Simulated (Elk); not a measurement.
# Does CrPbO3 carry moments in Elk?

Aim: find out whether CrPbO3 carries moments when they start parallel, and what they gain.

Program: Elk 11.2.3 (patched build). Level of theory: PBE with U = 3.50 eV on Cr d; all-electron APW+lo, Dirac cores, scalar-relativistic bands. Results are calculated unless marked as measured.

**Measured values to reproduce.**

For PbCrO3, cubic perovskite (earlier literature sample), “Unraveling structural, electronic, and magnetic ambiguities in Pb1-deltaCrO3 with an insulating charge-transfer band structure” (2024, arxiv:2410.11649) quotes earlier work: moment (ordered Cr moment from earlier neutron diffraction) 2.2 μB [literature value quoted from earlier neutron diffraction; measurement temperature not …].

This is a report of a sequence of runs, with most program output left out.

**1. Starting point**

The structure is cubic, space group Pm-3m (No. 221). Conventional cell: a = 4.011 Å, b = 4.011 Å, c = 4.011 Å, α = 90.00°, β = 90.00°, γ = 90.00°. Cr has 6 O at 2.01 Å nearest. Nearest to Pb lie 12 O at 2.84 Å. Nearest to O lie 2 Cr at 2.01 Å. Farther neighbours and most contacts between anions are not listed.

The cell comes from a database of computed structures and need not be the stable phase.

**2. Order 1, typed as ferro +**

Parallel moments need no larger cell; this start tests for a ferromagnetic state only. A Hubbard U of customary size acts on the open shell; it was not fitted to this crystal.

Moments are seeded by fields in the spheres (the last three columns under atoms), set against the wanted direction and reduced each loop.

elk.in

```
tasks
  0

xctype
  20

rgkmax
  7.0

nempty
  12

swidth
  0.001837

reducebf
  0.6

epsengy
  1e-05

maxscl
  100

lmaxi
  3

lmaxo
  10

lmaxapw
  10

spinpol
  .true.

sppath
  './'

avec
  7.58006943110 0.00000000000 0.00000000000
  0.00000000000 7.58006943110 0.00000000000
  0.00000000000 0.00000000000 7.58006943110

atoms
  3
  'Cr.in'
  1
  0.0000000000 0.0000000000 0.0000000000   0.000000 0.000000 -0.300000
  'Pb.in'
  1
  0.5000000000 0.5000000000 0.5000000000   0.000000 0.000000 0.000000
  'O.in'
  3
  0.0000000000 0.0000000000 0.5000000000   0.000000 0.000000 0.000000
  0.0000000000 0.5000000000 0.0000000000   0.000000 0.000000 0.000000
  0.5000000000 0.0000000000 0.0000000000   0.000000 0.000000 0.000000

ngridk
  6 6 6

dft+u
  1 1
  1 2 0.128623 0.000000
```

The run is started by

```sh
$ OMP_NUM_THREADS=4 elk
```

It took 27 min on 4 threads of Intel Xeon at 2.50GHz (Skylake/Cascade Lake), shared host; peak memory 0.73 GiB; 1.5 h of CPU time.

Spin moment in the muffin-tin sphere by atom:

| atom | spin moment in the muffin-tin sphere (μB) |
| --- | --- |
| Cr1 | 2.42 |
| Pb2 | -0.04 |
| O3 | -0.16 |
| O4 | -0.16 |
| O5 | -0.16 |

Numbers from this step:

```yaml
density_of_states_at_the_fermi_level: 3.129 states/eV/cell
moment_between_the_spheres: 0.1030 μB
magnetization: 2.001 μB
final_state: ferromagnetic
```

After 25 cycles the largest moment stands at 2.42 μB.

**3. Run 2 (no spin polarisation)**

A run without seeds gives the energy of the state without moments.

elk.in, as its differences from that of step 2:

```diff
@@ -14,5 +14,2 @@
   0.001837
-
-reducebf
-  0.6
 
@@ -33,5 +30,2 @@
 
-spinpol
-  .true.
-
 sppath
@@ -48,3 +42,3 @@
   1
-  0.0000000000 0.0000000000 0.0000000000   0.000000 0.000000 -0.300000
+  0.0000000000 0.0000000000 0.0000000000   0.000000 0.000000 0.000000
   'Pb.in'
```

The run is started by

```sh
$ OMP_NUM_THREADS=4 elk
```

Run time: 7.2 min. Hardware: 4 threads; peak memory 0.77 GiB; 25 min of CPU time.

This step gave:

- density of states at the Fermi level: 6.616 states/eV/cell
- final state: non-magnetic (no spin polarisation)

It lies 1690 meV a seeded atom over the first start.

**4. Energies of the orders**

These are free energies at a smearing of 0.05 eV, so its entropy term is in the differences. They are divided by the number of seeded atoms, so that cells of unlike size compare.

Orders:

| start | final state | typed order kept | energy over the lowest (meV a seeded atom) | largest sphere moment (μB) | net moment (μB a primitive cell) | DOS at the Fermi level (states/eV a primitive cell) | mesh matched | CPU time (s) |
| --- | --- | --- | --- | --- | --- | --- | --- | --- |
| ferro + | ferromagnetic | yes | 0 | 2.42 | 2.001 | 3.129 | yes | 5422 |
| no spin polarisation | non-magnetic | - | 1690 | 0 | 0 | 6.616 | yes | 1517 |

**5. Results**

| Quantity | Value |
| --- | --- |
| lower run | with moments |
| largest site moment | 2.42 μB |
| run without spin seeds, over the lowest | 1690 meV a seeded atom |

What this shows: The crystal holds moments, up to 2.42 μB, and gains 1690 meV a seeded atom by them. Under a U a spinless open shell is left with part-filled orbitals, which the U penalises, so its energy is no clean measure of what the moments gain. No antiferromagnetic order was tried, so the session says nothing on how the moments order. Computed site moments are spin alone, inside the muffin-tin sphere; measured ones also hold the orbital part and what lies outside the sphere, and fluctuations can lower them.

Calculation against experiment:

```
        quantity  measured  PBE with U = 3.50 eV on Cr d
moment (Cr) (μB)       2.2                2.42 (+10.0 %)
```

Measured values from arxiv:2410.11649 (2024).

Verdict: The moment is off by +10.0 %. No cell relaxation is part of this session.

[Logs and program files are shortened in this print: banners, set-up blocks, solver, clock and traceback lines can be left out without a mark of their own.]

[Logs are printed without paths, hosts, clocks, repeated set-up lines and the standing remarks that a program may print on its own settings, such as how far it seeks lower states.]

[Hosts, paths, dates, database ids (printed as entryN), source tags and the programs' standing remarks are cut or masked in the printed files.]

[Where a cell is said to come from a database of computed structures, the database is the Materials Project.]
